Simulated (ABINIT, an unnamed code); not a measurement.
# Ca2H6Ru (Fm-3m): G0W0 with ABINIT, start to end, part 3 of 3

Aim: the G0W0 gap of Ca2H6Ru (Fm-3m) on LDA, step by step.

ABINIT 10.8.3; LDA and many-body steps on it, plane waves. Known limits of the many-body steps: not at the basis limit; no spin polarisation; d states lean on the start; no spin-orbit coupling; coarse k mesh.

So far. Step 4 (Empty states on the mesh, 2×2×2 mesh, 72 bands): On this mesh the gap is 2.299 eV. Step 5 (Screening, 2×2×2 mesh, 66 bands, screening to 98 eV): Local fields lower ε∞ by 16 %. On a Γ-centred mesh this coarse the value itself is usually too large, while a short band sum pulls it down.

## Step 6: Self-energy, 2×2×2 mesh, 66 bands, screening to 98 eV

The self-energy is evaluated for the states that the input lists, and the levels follow from it, in one-shot runs by the linearised quasiparticle equation.

This step: G0W0 on LDA, plane waves, norm-conserving pseudopotentials.

The input, run.abi:

```
acell 3*1.0 Angstrom
rprim 
  -0.000000000000 3.596686060000 3.596686060000
  3.596686060000 -0.000000000000 3.596686060000
  3.596686060000 3.596686060000 -0.000000000000
ntypat 3
znucl 20 1 44
natom 9
typat 1 1 2 2 2 2 2 2 3
xred 
  0.750000000000 0.750000000000 0.750000000000
  0.250000000000 0.250000000000 0.250000000000
  0.762900690000 0.762900690000 0.237099310000
  0.237099310000 0.762900690000 0.237099310000
  0.762900690000 0.237099310000 0.237099310000
  0.237099310000 0.237099310000 0.762900690000
  0.762900690000 0.237099310000 0.762900690000
  0.237099310000 0.762900690000 0.762900690000
  0.000000000000 0.000000000000 0.000000000000
pp_dirpath "pseudos"
pseudos "Ca.upf, H.upf, Ru.upf"
ecut 40
ngkpt 2 2 2
nshiftk 1
shiftk 0 0 0
kptopt 1
chksymbreak 0
istwfk *1
occopt 1
irdwfk 1
optdriver 4
nband 66
gwcalctyp 0
ecutsigx 40
symsigma 1
nkptgw 2
kptgw 
  0.5000000000 0.5000000000 0.0000000000
  0.0000000000 0.0000000000 0.0000000000
bdgw 
  20 23
  19 23
ecuteps 3.6
irdscr 1
ppmodel 1
indata_prefix "in"
outdata_prefix "out"
tmpdata_prefix "tmp"
```

Run with:

```sh
$ OMP_NUM_THREADS=1 mpirun -n 4 abinit run.abi > log
```

Numbers of over 12 decimals in the logs are rounded to 6 here.

The log of the run:

```text
.Version 10.8.3 of ABINIT. v10.8.2 released Aug 2026.

 Symmetries : space group Fm -3 m (#225); Bravais cF (face-center cubic)
[... echo of the input left out ...]
== DATASET  1 ==================================================================
-   mpi_nproc: 4, omp_nthreads: 1 (-1 if OMP is not activated)

--- !DatasetInfo
iteration_state: {dtset: 1, }
dimensions: {natom: 9, nkpt: 3, mband: 66, nsppol: 1, nspinor: 1, nspden: 1, mpw: 7640, }
cutoff_energies: {ecut:  40.0, pawecutdg:  -1.0, }
electrons: {nelect:   4.20000000E+01, charge:   0.00000000E+00, occopt:   1.00000000E+00, tsmear:   1.00000000E-02, }

 SIGMA: Calculation of the GW corrections

 Based on a program developped by R.W. Godby, V. Olevano, G. Onida, and L. Reining.
 Incorporated in ABINIT by V. Olevano, G.-M. Rignanese, and M. Torrent.
.Using double precision arithmetic ; gwpc =  8

[... cell and pseudopotentials left out ...]
--------------------------------------------------------------------------------

 ==== K-mesh for the wavefunctions ====
 Number of points in the irreducible wedge :     3
[... list of points left out ...]
 Together with 48 symmetry operations and time-reversal symmetry
 yields     8 points in the full Brillouin Zone.

 ==== Q-mesh for screening function ====
 Number of points in the irreducible wedge :     3
[... list of points left out ...]
 Together with 48 symmetry operations and time-reversal symmetry
 yields     8 points in the full Brillouin Zone.

 vcoul_init : cutoff-mode = AUXILIARY_FUNCTION
 q-points for optical limit:   1
     1)      0.000010    0.000020    0.000030
 setmesh: FFT mesh size selected  =    60x   60x   60
          total number of points  =       216000

 Number of electrons calculated from density =   42.0000; Expected =   42.0000
 average of density, n =  0.066883
 r_s =    1.5283
 omega_plasma =   24.9467 [eV]

 === KS Band Gaps ===
  >>>> For spin  1
   Minimum direct gap =   2.2995 [eV], located at k-point      :   0.5000  0.5000  0.0000
   Fundamental gap    =   2.2995 [eV], Top of valence bands at :   0.5000  0.5000  0.0000
                                       Bottom of conduction at :   0.5000  0.5000  0.0000
 SIGMA fundamental parameters:
 PLASMON POLE MODEL  1
 number of plane-waves for SigmaX                 7631
 number of plane-waves for SigmaC and W            181
 number of plane-waves for wavefunctions          7631
 number of bands                                    66
 number of independent spin polarizations            1
 number of spinorial components                      1
 number of k-points in IBZ                           3
 number of q-points in IBZ                           3
 number of symmetry operations                      48
 number of k-points in BZ                            8
 number of q-points in BZ                            8
 number of frequencies for dSigma/dE                 9
 frequency step for dSigma/dE [eV]                0.25
 number of omega for Sigma on real axis              0
 max omega for Sigma on real axis  [eV]           0.00
 zcut for avoiding poles [eV]                     0.10

 EPSILON^-1 parameters (SCR file):
 dimension of the eps^-1 matrix on file            181
 dimension of the eps^-1 matrix used               181
 number of plane-waves for wavefunctions          7631
 number of bands                                    66
 number of q-points in IBZ                           3
 number of frequencies                               2
 number of real frequencies                          1
 number of imag frequencies                          1

 matrix elements of self-energy operator (all in [eV])

 Perturbative Calculation

--- !SelfEnergy_ee
iteration_state: {dtset: 1, }
kpoint     : [   0.500,    0.500,    0.000, ]
spin       : 1
KS_gap     :    2.300
QP_gap     :    3.520
Delta_QP_KS:    1.220
data: !SigmaeeData |
     Band     E0 <VxcDFT>   SigX SigC(E0)      Z dSigC/dE  Sig(E)    E-E0       E
       20   4.296 -18.712 -21.911   3.993   0.781  -0.280 -18.092   0.620   4.916
       21   4.296 -18.712 -21.911   3.993   0.781  -0.280 -18.092   0.620   4.916
       22   6.595 -15.238 -10.103  -2.885   0.818  -0.223 -13.398   1.841   8.436
       23   7.882 -12.575  -6.177  -3.676   0.827  -0.209 -10.323   2.252  10.134

--- !SelfEnergy_ee
iteration_state: {dtset: 1, }
kpoint     : [   0.000,    0.000,    0.000, ]
spin       : 1
KS_gap     :    4.198
QP_gap     :    6.063
Delta_QP_KS:    1.865
data: !SigmaeeData |
     Band     E0 <VxcDFT>   SigX SigC(E0)      Z dSigC/dE  Sig(E)    E-E0       E
       19   4.169 -18.325 -21.631   3.983   0.781  -0.280 -17.796   0.529   4.698
       20   4.169 -18.325 -21.631   3.983   0.781  -0.280 -17.796   0.529   4.698
       21   4.169 -18.325 -21.631   3.983   0.781  -0.280 -17.796   0.529   4.698
       22   8.367 -15.564  -8.951  -3.669   0.813  -0.230 -13.170   2.394  10.760
       23   8.367 -15.564  -8.951  -3.669   0.813  -0.230 -13.170   2.394  10.760

== END DATASET(S) ==============================================================
================================================================================

 -outvars: echo values of variables after computation  --------
           etotal      0.0000000000E+00
            nband          66
             nkpt           3
          spgroup         225
 [... the other variables as echoed above ...]

 Calculation completed.
```

Numbers from this step:

| Quantity | Value |
| --- | --- |
| G0W0 gap on the points computed | 3.520 eV |
| starting gap on the mesh | 2.299 eV |
| k of the valence top | 0.5, 0.5, 0 |
| k of the conduction bottom | 0.5, 0.5, 0 |
| Z at the valence top | 0.781 |
| Z at the conduction bottom | 0.818 |
| least direct G0W0 gap on the computed points | 3.520 eV |

The gap on the mesh goes from 2.30 eV to 3.52 eV, a correction of +1.22 eV.

Limits: finite bands, cutoff and mesh; no spin polarisation; d states lean on the start; no spin-orbit coupling; coarse k mesh. v1 is the top filled band, c1 the lowest empty one. Levels before and after the correction, in eV, zero at the valence-band top of each column:

|  | conduction bottom | valence top |
| --- | --- | --- |
| Kohn-Sham | 2.30 | 0.00 |
| G0W0 | 3.52 | 0.00 |

|  | level | energy (eV) |
| --- | --- | --- |
| Kohn-Sham | (0.5 0.5 0) v2-v1 | 0.000 |
| Kohn-Sham | (0.5 0.5 0) c1 | 2.299 |
| Kohn-Sham | (0.5 0.5 0) c2 | 3.586 |
| G0W0 | (0.5 0.5 0) v2-v1 | 0.000 |
| G0W0 | (0.5 0.5 0) c1 | 3.520 |
| G0W0 | (0.5 0.5 0) c2 | 5.218 |

## Step 8: What came out

```
LDA gap              : 2.29 eV, indirect (only 8 meV under the direct gap)
G0W0 gap on the mesh : 3.52 eV
GW settings          : 2×2×2 mesh, 66 bands, screening to 98 eV, Godby-Needs plasmon pole
known limits         : not at the basis limit; no spin polarisation; d states lean on the start; no spin-orbit coupling; coarse k mesh
```

What this shows: G0W0 moves the gap on the mesh from 2.30 eV to 3.52 eV (+1.22 eV), with Z of 0.78 and 0.82 at the edges. Local fields lower the RPA ε∞ on this mesh from 6.09 to 5.09; a Γ-centred mesh this coarse tends to raise both, most where the direct gap is narrow, while a short band sum lowers them. Only 2 of the mesh's irreducible points were corrected, so a valley elsewhere could overtake. Bands and cutoff are finite, so the gap is not at the basis limit. The miss can reach some tenths of an eV and take either sign; the mesh is an error of its own. In the G0W0 run levels were corrected at 2 k points alone, so a gap called «on the mesh» is the least over those, and an edge elsewhere would be missed. The 2×2×2 mesh is coarse for this cell, which bears on the long-range parts of exchange and screening. The runs have no spin polarisation. For a closed low-spin shell that is the natural state; where a d or f shell is open it is a constraint, and the gap is then not the crystal's own. With d states at the gap, one-shot GW leans hard on its start. The many-body steps are scalar-relativistic: spin-orbit coupling is not in them.

[Paths, hosts, dates, memory and timing lines, banners, echoed tables and standing remarks are left out of the program output.]

[Logs are printed without paths, hosts, clocks, repeated set-up lines and the standing remarks that a program may print on its own settings, such as how far it seeks lower states.]

[Runs of the session that timed out or met a known fault of the program may be left out.]

[Hosts, paths, dates, database ids (printed as entryN), source tags and the programs' standing remarks are cut or masked in the printed files.]

[G0W0 gaps are taken among the corrected bands and points alone; a level outside them can change the order at an edge.]

[Where the unnamed code stands beside ABINIT at settings called matched, ABINIT's density can come from a denser mesh and the files from another edition; pairs whose starting gaps differed by over 0.03 eV were left out, so agreement reads better than it is.]
